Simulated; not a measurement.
# Calculated records

Some values are withheld and marked by numbers in brackets.

## Au (Fm-3m): converging λ and the resistivity

Symmetry: Fm-3m, No. 225, cubic system. The conventional cell has a = 4.159 Å, b = 4.159 Å, c = 4.159 Å, α = 90.00°, β = 90.00°, γ = 90.00°. Nearest to Au lie 12 Au at 2.94 Å.

| Quantity | Value |
| --- | --- |
| method | DFT PBE, scalar-relativistic, plane waves, PAW |
| program | unnamed code |
| settings of one run | cutoff 420 eV, 15×15×15 k-mesh, Methfessel-Paxton occupations, smearing width 0.2 eV, 16×16×16 scattering mesh, 3×3×3 q-mesh |
| cost | 17 runs, 7.4 min in all on 4 threads of AMD EPYC 9R14 (Zen 4), shared host (the runs of this entry) |
| notes | No spin–orbit coupling, which matters for Au. Only scattering by harmonic phonons counts; impurities, grain boundaries and thermal expansion are left out. |
| run | PBE, q 3×3×3, k 15×15×15, scattering 16×16×16 (k mesh 15×15×15) |
| coupling constant λ | 0.197 |
| log mean phonon energy ħω_log | 8.18 meV |
| states at the Fermi level | 0.147 states/eV/spin/cell |
| resistivity at 300 K | [1] |
| Drude plasma energy | 8.71 eV |
| resistivity times mean free path | 8.69 × 10⁻¹⁶ Ω m² |
| Hall coefficient at 300 K | -8.2 × 10⁻¹¹ m³/C |
| change between its two finest scattering meshes | λ 4 %, resistivity at 300 K 2 % |
| time of that run | 62 s |

Fill in the bracketed values.

[1] resistivity at 300 K (Au (Fm-3m)): 2.96 μΩ cm. The high-temperature form ρ = 2π k_B T λ_tr/(ħ ε₀ ω_p²) gives 3.14 μΩ cm along x at 300 K, against 2.96 from the Boltzmann equation.

[Hosts, paths, dates, database ids (printed as entryN), source tags and the programs' standing remarks are cut or masked in the printed files.]
